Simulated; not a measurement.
# Dielectric function and optical constants of Bi2Se3 (Paraguanajuatite)

Aim: the dielectric function of Bi2Se3 (Paraguanajuatite), and the optical constants that follow from it.

Main program and level: unnamed code; DFT, LDA, plane-wave PAW, default files, scalar-relativistic, independent-particle optical response without local fields.

Experimental background.

For Bi2Se3, rhombohedral alpha (bulk crystal), “Pressure-induced phase transition in Bi2Se3 at 3 GPa: electronic topological transition or not?” (2016, arxiv:1602.05854) quotes earlier work: band gap (bulk band gap, quoted from earlier experiment) about 0.35 eV [literature value quoted in passing; method, temperature and doping not given].

### 1. The starting structure

The structure is trigonal, space group R-3m (No. 166). The conventional cell has a = 4.143 Å, b = 4.143 Å, c = 28.636 Å, α = 90.00°, β = 90.00°, γ = 120.00°. Nearest to Bi lie 6 Se at 2.85 to 3.07 Å. Se has 3 Bi at 2.85 Å nearest. Nearest to Se lie 6 Bi at 3.07 Å. Farther neighbours and most contacts between anions are not listed.

### 2. Ground state and bands

First the ground state: is it a metal or has it a gap?

This step: DFT, LDA, plane-wave PAW, default files, scalar-relativistic, ground state.

input.yaml

```yaml
crystal:
  lattice:
    - [2.0715, 1.1959810826, 9.5453333333]
    - [-2.0715, 1.1959810826, 9.5453333333]
    - [0.0, -2.3919621653, 9.5453333333]
  atoms:
    - { symbol: Bi, position: [0.5992, 0.5992, 0.5992] }
    - { symbol: Bi, position: [0.4008, 0.4008, 0.4008] }
    - { symbol: Se, position: [0.7883, 0.7883, 0.7883] }
    - { symbol: Se, position: [0.2117, 0.2117, 0.2117] }
    - { symbol: Se, position: [0.0, 0.0, 0.0] }
kpoints:
  mp_grid: { grid: [7, 7, 7] }
  band_path:
    path:
      - [[0.0, 0.0, 0.0], [0.5, 0.0, 0.0], [0.5, 0.17713253, -0.17713253]]
      - [[0.82286747, 0.5, 0.17713253], [0.5, 0.5, 0.5], [0.0, 0.0, 0.0], [0.33856627, 0.0, -0.33856627]]
      - [[0.66143373, 0.33856627, 0.0], [0.5, 0.5, 0.0], [0.66143373, 0.66143373, 0.17713253], [0.5, 0.5, 0.5]]
      - [[0.5, 0.0, 0.0], [0.82286747, 0.33856627, 0.33856627]]
    npoints: 5
scf:
  occupations: { method: fermi_dirac, width: 0.05 }
  n_extra_bands: 9
hamiltonian:
  xc: lda
  pseudopotentials: { kind: paw }
output:
  forces: true
  stress: true
  populations: true
  write_bands: true
```

Command:

```bash
$ dft run input.yaml --threads 4 --pin off --max-ram 8192MiB --backend cpu --events-out ev --progress --plain --runs-dir out
```

Numbers of over 12 decimals in the logs are rounded to 6 here.

The program printed:

```text
basis.fft_grid_basis auto: the FFT boxes are laid along the combinations [[1, 0, -1], [0, 1, -1], [0, 0, 1]] of the cell's own vectors, 4.143, 4.143 and 9.840 Å long. The dense box has 30×30×72 points. Along the cell's own vectors, as sized, it would have 72×72×72, 5.76 times as many. Of the 12 symmetry operations that the crystal satisfies within crystal.symmetry.tolerance (time reversal apart; of a slab, those that [...]
scf.n_extra_bands = 9 over 39 filled bands (N_el = 78.0): the run solves 48 bands
Engine: dft, x86_64-unknown-linux-gnu
Pseudopotentials: kind: paw
Pseudopotential: Bi, paw, valence charge 15, recommended cutoff 420 eV (normal), Bi.paw
Pseudopotential: Se, paw, valence charge 16, recommended cutoff 420 eV (normal), Se.paw
Functional definition: SPW92
  exchange = slater_x
  correlation = pw_c
Crystal: 5 atoms, lattice volume = 141.890 Å³
Basis set: ecut = 420 eV, 2743 PW (Γ), FFT grids on a1−a3, a2−a3, a3
Bands: 48, of which v1, the nominal top of the filled ones, is band 39 counted from 1 (38 counted from 0)
Symmetry: 12 space group operations
Space group: R-3m (ITA 166), of the structure as read, at distance tolerance 5.2e-5 Å
k-points: 44 of 343
Non-local potential: Bi, projectors of the file, l = 0: 2, l = 1: 2, l = 2: 2, l = 3: 2
Non-local potential: Se, projectors of the file, l = 0: 2, l = 1: 2, l = 2: 3, l = 3: 1
PAW form: soft (Blöchl's): semilocal exchange-correlation on the pseudo side does not see the compensation charge
PAW frozen core: Bi, regenerated for the run's functional, and the local potential with it (the file was generated under x = pbe(κ = 0.804, μ = 0.219515), c = pbe(β = 0.066725))
PAW frozen core: Se, regenerated for the run's functional, and the local potential with it (the file was generated under x = pbe(κ = 0.804, μ = 0.219515), c = pbe(β = 0.066725))
PAW one-centre angular grid: Bi, 590 points (default); XC on 64 Gauss nodes
PAW one-centre angular grid: Se, 590 points (default); XC on 64 Gauss nodes
Initial density: superposition of atomic densities (neutral atoms: chi_scale 0, normalization atom), corrected by the library's trained network
Initial wavefunctions: pseudopotential atomic-orbital guess
Functional: x = slater, c = lda
SCF iter   1: F=—  HF=-40323.302001 eV  |F-HF|=—  |Δ(HF+E_count)|=         —  Δρ=4.40e-3  dr2=3.89e-2  ethr=1.77e-3  ⟨swp⟩=7.9  Hψ=8751  notcnv=0  defer=19
preconditioner: auto → Kerker (q_TF=auto, 2.469 Å⁻¹)  [metal: Δε(μ)=0.044 eV  Ē_g=9.722 eV  σ=0.050 eV  W_gap=0.22  n_scr=36 (ndim 8)  ℏωp=16.5 eV  f_vac=0.033  D(μ)=0.07/eV (n_scr^D=0)]
SCF iter   2: F=—  HF=-40323.294916 eV  |F-HF|=—  |Δ(HF+E_count)|=   7.09e-3  Δρ=2.63e-3  dr2=1.14e-2  ethr=4.99e-5  ⟨swp⟩=1.4  Hψ=2500  notcnv=0  defer=55
SCF iter   3: F=—  HF=-40323.292786 eV  |F-HF|=—  |Δ(HF+E_count)|=   2.13e-3  Δρ=5.34e-4  dr2=1.11e-3  ethr=1.46e-5  ⟨swp⟩=1.1  Hψ=2018  notcnv=0  defer=55
SCF iter   4: F=—  HF=-40323.292590 eV  |F-HF|=—  |Δ(HF+E_count)|=   1.95e-4  Δρ=2.11e-4  dr2=8.89e-5  ethr=1.42e-6  ⟨swp⟩=2.1  Hψ=3724  notcnv=0  defer=55
SCF iter   5: F=—  HF=-40323.292588 eV  |F-HF|=—  |Δ(HF+E_count)|=   2.03e-6  Δρ=5.92e-5  dr2=2.14e-5  ethr=1.14e-7  ⟨swp⟩=2.0  Hψ=3731  notcnv=0  defer=55
SCF iter   6: F=—  HF=-40323.292583 eV  |F-HF|=—  |Δ(HF+E_count)|=   5.31e-6  Δρ=3.35e-5  dr2=6.54e-6  ethr=2.74e-8  ⟨swp⟩=2.8  Hψ=3730  notcnv=0  defer=55
SCF iter   7: F=—  HF=-40323.292582 eV  |F-HF|=—  |Δ(HF+E_count)|=   4.82e-7  Δρ=1.41e-5  dr2=1.87e-6  ethr=8.39e-9  ⟨swp⟩=2.0  Hψ=3278  notcnv=0  defer=55
SCF iter   8: F=—  HF=-40323.292582 eV  |F-HF|=—  |Δ(HF+E_count)|=   3.85e-7  Δρ=8.32e-6  dr2=3.58e-7  ethr=2.40e-9  ⟨swp⟩=2.0  Hψ=3549  notcnv=0  defer=55
SCF iter   9: F=-40323.292582 eV  HF=-40323.292582 eV  |F-HF|=3.22e-8  |Δ(HF+E_count)|=   4.28e-8  Δρ=3.18e-6  dr2=5.70e-8  ethr=1.28e-10  ⟨swp⟩=10.8  Hψ=9656  notcnv=0
SCF 1 converged in 9 iterations: F = -40323.292582 eV  dr2 = 5.70e-8
  greatest PAW one-centre occupation: 1.000 electrons in one spin orbital (limit 2), on the Se atom at site 3 (counted from 0), in its partial waves of l = 2
NSCF: frozen V_eff on 49 k-points
SCF converged after 9 iterations
Free energy (F): -40323.292582 eV
Harris-Foulkes:  -40323.292582 eV  (|F-HF|=3.22e-8)
Internal energy: -40323.292108 eV  (E = F + TS)
E sigma→0 (E₀):  -40323.292345 eV
Entropy (-TS):   -0.000474 eV (-0.095 meV/atom)
Fermi energy:    8.797817 eV
--- Per-component energies (eV) ---
  E_band       = -1367.820769
  E_kinetic    = 960.582398
  E_local      = -10393.847309  (includes V_loc(G=0)·N_el)
  E_nonlocal   = -636.110021
  E_hartree    = 4612.561843
  E_xc         = -613.066596
  E_vxc        = -586.081825  (∫ρ·V_xc dr)
  E_paw        = -26185.675300  (= ΣΔE_a)
  E_vpaw       = 62.516638  (= ΣTr[D̂ρ^β])
  E_aug_tail   = -0.002860  (compensation charges beyond the density's cutoff)
  E_ewald      = -8074.376580
  E_core_change = 6.642317  (= ΣΔE_core)
  E_smearing   = -0.000474  (= −TS)
  E_closure    = -0.000000  (closes the sum)
  Σ components = -40323.292582   (vs F -40323.292582, Δ=0.00e0)
--- Forces (eV/Å), atoms counted from 1 ---
  atom   1  Bi     0.00000000    -0.00000000     0.12608467
  atom   2  Bi     0.00000000     0.00000000    -0.12608467
  atom   3  Se     0.00000000     0.00000000    -0.00334258
  atom   4  Se     0.00000000    -0.00000000     0.00334258
  atom   5  Se     0.00000000     0.00000000    -0.00000000
  max |Σ_I F_I| component: 4.63e-18 eV/Å
--- Stress (GPa, compression-positive) ---
       -1.777669       0.000000       0.000000
        0.000000      -1.777669       0.000000
        0.000000       0.000000      -1.898583
  P = ⅓ Tr σ = -1.8180 GPa (-18.180 kbar)
--- Band table (eV; the first three rows and the last of 44) ---
  k-point 0: bands = [... 35 lower, 6.8940, 7.5733, 7.5733, 8.7467, 8.8443, 10.0813, 10.0813, 10.7948, ... 5 higher]
  k-point 1: bands = [... 35 lower, 7.4326, 7.4477, 7.7609, 7.9851, 9.9255, 10.4964, 10.6583, 10.7586, ... 5 higher]
  k-point 2: bands = [... 35 lower, 6.6176, 7.5181, 7.5440, 8.1946, 9.7809, 10.7800, 10.8360, 11.6053, ... 5 higher]
  k-point 43: bands = [... 35 lower, 6.8220, 7.6637, 7.7979, 8.4628, 9.4891, 10.3949, 10.4155, 11.1782, ... 5 higher]
--- Löwdin populations: 5 sites ---
  site symbol       q [e]
     0     Bi     14.3897
     1     Bi     14.3897
     2     Se     16.2871
     3     Se     16.2871
     4     Se     16.4687
  spilling = 0.002278 (of n_electrons = 78.000000)
```

Elapsed: 16 s, on 4 threads of Intel Xeon at 2.50GHz (Skylake/Cascade Lake), shared host; peak memory 0.63 GiB.

This step gave:

```
free energy                  : -40323.2926 eV
Fermi energy                 : 8.798 eV
electrons                    : 78
symmetry operations          : 12
pressure                     : -1.818 GPa
volume                       : 141.9 Å³
gap on the path              : 0.09766 eV
least direct gap on the path : 0.09766 eV
```

The gap, 0.10 eV, is so small that the occupations stay smeared, and the carriers that the smearing makes get a Drude term. The cell is left with a pressure of -1.8 GPa and forces up to 0.13 eV/Å, as it stands unrelaxed at this level.

Electronic bands along the path, in eV, zero at the Fermi level; v1 is the highest filled band, c1 the lowest empty one:

```tsv
point	v4	v3	v2	v1	c1	c2	c3	c4
Γ	-1.90	-1.23	-1.23	-0.05	0.05	1.28	1.28	2.00
0.40 of the way	-1.55	-1.30	-1.17	-0.62	1.22	1.64	2.07	2.31
L	-3.07	-2.21	-1.25	-0.60	0.69	1.82	2.83	3.05
0.40 of the way	-2.48	-2.13	-1.89	-1.21	1.82	2.31	3.06	3.23
B1	-2.71	-1.93	-1.11	-0.75	1.53	2.11	2.75	3.67
jump to B	-2.71	-1.93	-1.11	-0.75	1.53	2.11	2.75	3.67
0.40 of the way	-1.82	-1.56	-1.28	-1.03	1.89	2.08	2.26	2.67
Z	-1.64	-1.40	-1.40	-0.55	0.52	1.60	1.60	1.92
0.40 of the way	-1.74	-1.32	-1.32	-0.42	0.41	1.47	1.47	1.95
Γ	-1.90	-1.23	-1.23	-0.05	0.05	1.28	1.28	2.00
0.60 of the way	-2.94	-1.43	-1.09	-0.64	1.41	1.84	2.28	3.31
X	-3.06	-1.78	-1.28	-0.73	1.53	2.39	2.49	3.92
jump to Q	-3.06	-1.78	-1.28	-0.73	1.53	2.39	2.49	3.92
0.40 of the way	-3.26	-1.28	-0.80	-0.57	1.23	1.47	2.12	3.90
F	-1.97	-1.94	-1.66	-1.05	1.22	1.84	2.50	2.86
0.60 of the way	-2.27	-1.63	-1.61	-1.12	1.22	1.85	2.39	2.85
P1	-2.47	-1.54	-1.44	-1.21	1.19	1.92	2.26	2.85
0.40 of the way	-2.39	-1.44	-1.29	-0.63	1.00	1.93	2.24	2.82
Z	-1.64	-1.40	-1.40	-0.55	0.52	1.60	1.60	1.92
jump to L	-3.07	-2.21	-1.25	-0.60	0.69	1.82	2.83	3.05
0.40 of the way	-2.95	-1.96	-1.31	-0.78	0.85	1.90	2.60	2.93
P	-2.47	-1.54	-1.44	-1.21	1.19	1.92	2.26	2.85
```

### 3. Spectrum

The spectrum is a sum over vertical transitions between filled and empty bands at the fixed density, so many empty bands are needed.

This step: DFT, LDA, plane-wave PAW, default files, scalar-relativistic, independent-particle optical response without local fields.

input.yaml, the sections that differ from step 2:

```yaml
kpoints:
  mp_grid: { grid: [7, 7, 7] }
scf:
  occupations: { method: fermi_dirac, width: 0.05 }
output:
  optics:
    e_range: [0, 14]
    de: 0.05
    sigma: 0.1
    drude_damping: 0.05
    nscf_kmesh: { grid: [6, 6, 6] }
    bands: { spectra_wanted_up_to: 14 }
# crystal, hamiltonian: as in step 2
```

The program printed:

```text
[...]
Crystal: 5 atoms, lattice volume = 141.890 Å³
Basis set: ecut = 420 eV, 2743 PW (Γ), FFT grids on a1−a3, a2−a3, a3
Bands: 47, of which v1, the nominal top of the filled ones, is band 39 counted from 1 (38 counted from 0)
[... 1 set-up line as in the run before ...]
[...]
k-points: 44 of 343
[...]
SCF iter   1: F=—  HF=-40323.302014 eV  |F-HF|=—  |Δ(HF+E_count)|=         —  Δρ=4.40e-3  dr2=3.90e-2  ethr=1.77e-3  ⟨swp⟩=7.8  Hψ=8425  notcnv=0  defer=2
[...]
SCF iter  13: F=-40323.292582 eV  HF=-40323.292582 eV  |F-HF|=7.28e-12  |Δ(HF+E_count)|=  1.46e-11  Δρ=2.95e-8  dr2=2.58e-12  ethr=1.00e-12  ⟨swp⟩=8.1  Hψ=6495  notcnv=0
SCF 1 converged in 13 iterations: F = -40323.292582 eV  dr2 = 2.58e-12
[...]
NSCF: frozen V_eff on 32 k-points
output.optics: what the bands over the 89 summed would add to eps1, eps2 and the energy-loss function is held between a lower and an upper bound (6 Lanczos steps). eps1, eps2 and their loss function (loss_summed_bands) are given on every row as the summed bands alone make them. Along an axis, on a row where the two bounds hold the loss function to about 1 % of the greater of itself and 0.5 % of |1/eps|, its cell (loss_completed) is given, with the completed eps1 and eps2 that it is formed of (a cell that is left empty reads nan in the table and null in the record). The two bounds hold it so along every axis on all 280 rows up to 14.000 eV. [rest of the remark cut]
SCF converged after 13 iterations
Free energy (F): -40323.292582 eV
[...]
Internal energy: -40323.292108 eV  (E = F + TS)
E sigma→0 (E₀):  -40323.292345 eV
Entropy (-TS):   -0.000474 eV (-0.095 meV/atom)
Fermi energy:    8.797822 eV
[...]
--- Band table (eV; the first three rows and the last of 44) ---
  k-point 0: bands = [... 35 lower, 6.8939, 7.5733, 7.5733, 8.7467, 8.8444, 10.0813, 10.0813, 10.7948, ... 4 higher]
  k-point 1: bands = [... 35 lower, 7.4326, 7.4477, 7.7609, 7.9851, 9.9255, 10.4964, 10.6583, 10.7586, ... 4 higher]
  k-point 2: bands = [... 35 lower, 6.6176, 7.5181, 7.5440, 8.1946, 9.7809, 10.7800, 10.8360, 11.6053, ... 4 higher]
  k-point 43: bands = [... 35 lower, 6.8220, 7.6637, 7.7979, 8.4628, 9.4891, 10.3949, 10.4155, 11.1782, ... 4 higher]
```

Run time: 6.7 min. Hardware: 4 threads; peak memory 1.7 GiB; 25 min of CPU time.

This step gave:

```
main peak of the optical conductivity above 1 eV, first axis : 2.205 eV
Drude plasma energy, first axis                              : 0.1700 eV
bands summed                                                 : 89
spectra valid up to                                          : 22.69 eV
program's estimate of the k-sum error in Im epsilon          : 0.12 %
electrons in the f-sum                                       : 40.72
```

Table of Im ε by photon energy; read off at these points:

```tsv
photon energy (eV)	E ∥ x or y	E ∥ z
0.50	1.68	1.23
1.00	5.11	4.59
1.50	17.2	13.2
2.00	54.0	25.2
2.10	55.9	31.9
2.35	48.9	53.8
2.50	40.2	50.5
3.00	23.7	33.4
3.50	12.0	16.9
4.00	6.72	7.44
4.50	4.67	4.21
5.00	3.09	2.64
5.50	2.97	1.09
6.00	2.86	1.15
6.50	2.99	1.26
7.00	2.55	1.90
7.50	7.24	4.78
8.00	3.90	4.27
8.50	3.03	5.16
9.00	2.78	3.40
9.50	2.28	2.56
10.00	1.88	2.29
10.50	1.46	1.64
11.00	1.40	1.55
11.50	1.43	1.55
12.00	1.41	1.33
12.50	1.19	1.11
13.00	0.897	1.01
13.50	0.806	0.891
14.00	0.716	0.724
```

The Re ε by photon energy:

```tsv
photon energy (eV)	E ∥ x or y	E ∥ z
0.5	29.1	25.4
1.0	32.0	31.4
1.5	45.2	29.4
2.0	27.9	37.6
2.5	-10.9	4.63
3.0	-13.5	-11.5
3.5	-12.4	-16.3
4.0	-8.79	-12.3
4.5	-5.63	-7.96
5.0	-3.82	-5.34
5.5	-2.00	-3.30
6.0	-1.39	-1.35
6.5	-0.195	0.103
7.0	0.902	2.12
7.5	-0.302	1.78
8.0	-2.48	-0.266
8.5	-1.74	-1.65
9.0	-1.90	-2.07
9.5	-1.58	-1.57
10.0	-1.39	-1.57
10.5	-1.12	-1.27
11.0	-0.735	-0.907
11.5	-0.698	-0.825
12.0	-0.695	-0.891
12.5	-0.757	-0.684
13.0	-0.672	-0.636
13.5	-0.483	-0.536
14.0	-0.333	-0.440
```

The loss function −Im 1/ε at q → 0 has structure finer than the step of the table below, so its rows give means over 0.5 eV, whole bins alone (the curve runs from 0.3 to 14 eV). Peaks (eV: height): E ∥ x or y 6.85: 0.389; E ∥ z 6.40: 0.829.

Table of loss function −Im 1/ε at q → 0 by energy loss; means over each step:

```tsv
energy loss (eV)	E ∥ x or y	E ∥ z
1.0	0.00448	0.00506
1.5	0.00743	0.0116
2.0	0.0146	0.0123
2.5	0.0236	0.0197
3.0	0.0323	0.0267
3.5	0.0407	0.0307
4.0	0.0560	0.0365
4.5	0.0868	0.0511
5.0	0.131	0.0709
5.5	0.229	0.102
6.0	0.298	0.385
6.5	0.349	0.733
7.0	0.318	0.290
7.5	0.148	0.186
8.0	0.185	0.215
8.5	0.246	0.185
9.0	0.254	0.220
9.5	0.300	0.278
10.0	0.341	0.298
10.5	0.429	0.376
11.0	0.547	0.479
11.5	0.561	0.496
12.0	0.571	0.524
12.5	0.599	0.640
13.0	0.726	0.715
13.5	0.924	0.828
```

Refractive index n and extinction k against photon energy:

```tsv
photon energy (eV)	n, E ∥ x or y	k, E ∥ x or y	n, E ∥ z	k, E ∥ z
1	5.68	0.450	5.62	0.409
2	6.66	4.05	6.44	1.96
3	2.63	4.51	3.45	4.83
4	1.07	3.15	1.02	3.65
5	0.739	2.09	0.554	2.38
6	0.946	1.51	0.461	1.25
7	1.34	0.950	1.57	0.603
8	1.04	1.88	1.42	1.51
9	0.857	1.62	0.976	1.74
10	0.689	1.37	0.775	1.47
11	0.650	1.08	0.666	1.16
12	0.661	1.06	0.597	1.12
13	0.474	0.947	0.529	0.957
14	0.478	0.749	0.451	0.802
```

Values under 1 per cm are given as 1. Absorption coefficient against photon energy:

```tsv
photon energy (eV)	E ∥ x or y (1/cm)	E ∥ z (1/cm)
0.500	7884	6156
1.000	45644	41454
1.500	1.9e5	1.8e5
2.000	8.2e5	4.0e5
2.500	1.3e6	1.2e6
3.000	1.4e6	1.5e6
3.500	1.4e6	1.6e6
4.000	1.3e6	1.5e6
4.500	1.2e6	1.3e6
5.000	1.1e6	1.2e6
5.500	9.3e5	1.0e6
6.000	9.2e5	7.6e5
6.500	8.3e5	5.0e5
7.000	6.7e5	4.3e5
7.500	1.5e6	9.8e5
8.000	1.5e6	1.2e6
8.500	1.4e6	1.6e6
9.000	1.5e6	1.6e6
9.500	1.4e6	1.5e6
10.000	1.4e6	1.5e6
10.500	1.3e6	1.4e6
11.000	1.2e6	1.3e6
11.500	1.2e6	1.3e6
12.000	1.3e6	1.4e6
12.500	1.3e6	1.3e6
13.000	1.2e6	1.3e6
13.500	1.2e6	1.2e6
14.000	1.1e6	1.1e6
```

Optical constants at common wavelengths, from n + ik = √ε:

```tsv
wavelength (nm)	n xy	k xy	R (%) xy	1/α xy	n z	k z	R (%) z	1/α z
1064	5.94	0.470	50.9	180 nm	5.69	0.736	49.7	115 nm
800	6.93	1.472	57.4	43 nm	5.58	1.170	50.0	54 nm
532	4.87	5.122	67.9	8.3 nm	6.35	4.187	64.5	10 nm
405	2.44	4.499	69.6	7.2 nm	3.25	4.880	69.0	6.6 nm
365	1.72	3.992	70.5	7.3 nm	2.15	4.586	72.2	6.3 nm
308	1.04	3.117	70.0	7.9 nm	0.99	3.610	76.7	6.8 nm
248	0.74	2.091	60.0	9.4 nm	0.55	2.378	72.5	8.3 nm
```

In reflection the computed colour is light grey: x = 0.305, y = 0.327, luminous reflectivity 65 %.

### 4. Summary of results

| Quantity | Value |
| --- | --- |
| gap on the path | 0.0977 eV |
| least direct gap on the path | 0.0977 eV |
| main peak of the optical conductivity above 1 eV, first axis | 2.20 eV |
| Drude plasma energy, first axis | 0.170 eV |

In words: At this level (LDA, independent particles) Bi2Se3 is a semimetal or has a tiny gap, with few carriers whose number hangs on mesh and smearing, and a Drude plasma energy of 0.2 eV along x, 0.2 eV along y and 0.1 eV along z; it reflects 67 % at 550 nm for E ∥ x. Along x the bare Drude plasma energy is 0.2 eV; Re ε first rises through zero at 6.80 eV, higher, since interband strength adds to the carriers'. Im ε is 2.6 there, so the loss peak at that energy is weak. In reflection the computed colour is light grey: x = 0.305, y = 0.327, luminous reflectivity 65 %. In the base run ε includes the program's bounded estimate of what the bands above those summed add. The carriers' damping of 0.05 eV is typed, not computed; at 0.8 eV the carriers give 0 % of Im ε along the first axis; the rest comes from the sum over bands, which at low energy also holds close bands and the noise of the mesh. Spin-orbit coupling is left out although heavy atoms are present. The gap is so small that the smearing puts carriers across it; at a true gap they would be absent, and excitons are missing too. The Fermi-Dirac width of 0.05 eV acts as an electron temperature of 580 K in the carriers' term.

Calculation against experiment:

```
                 quantity  measured              LDA
band gap (least gap) (eV)      0.35  0.10 (-0.25 eV)
```

Measured values from arxiv:1602.05854 (2016).

**Verdict.** The band gap is off by -0.25 eV. Spin-orbit coupling, left out here, can change the gap with such heavy elements. Zero-point and thermal motion shift the measured gap. No cell relaxation is part of this session.

[Logs are printed without paths, hosts, clocks, repeated set-up lines and the standing remarks that a program may print on its own settings, such as how far it seeks lower states.]

[Hosts, paths, dates, database ids (printed as entryN), source tags and the programs' standing remarks are cut or masked in the printed files.]
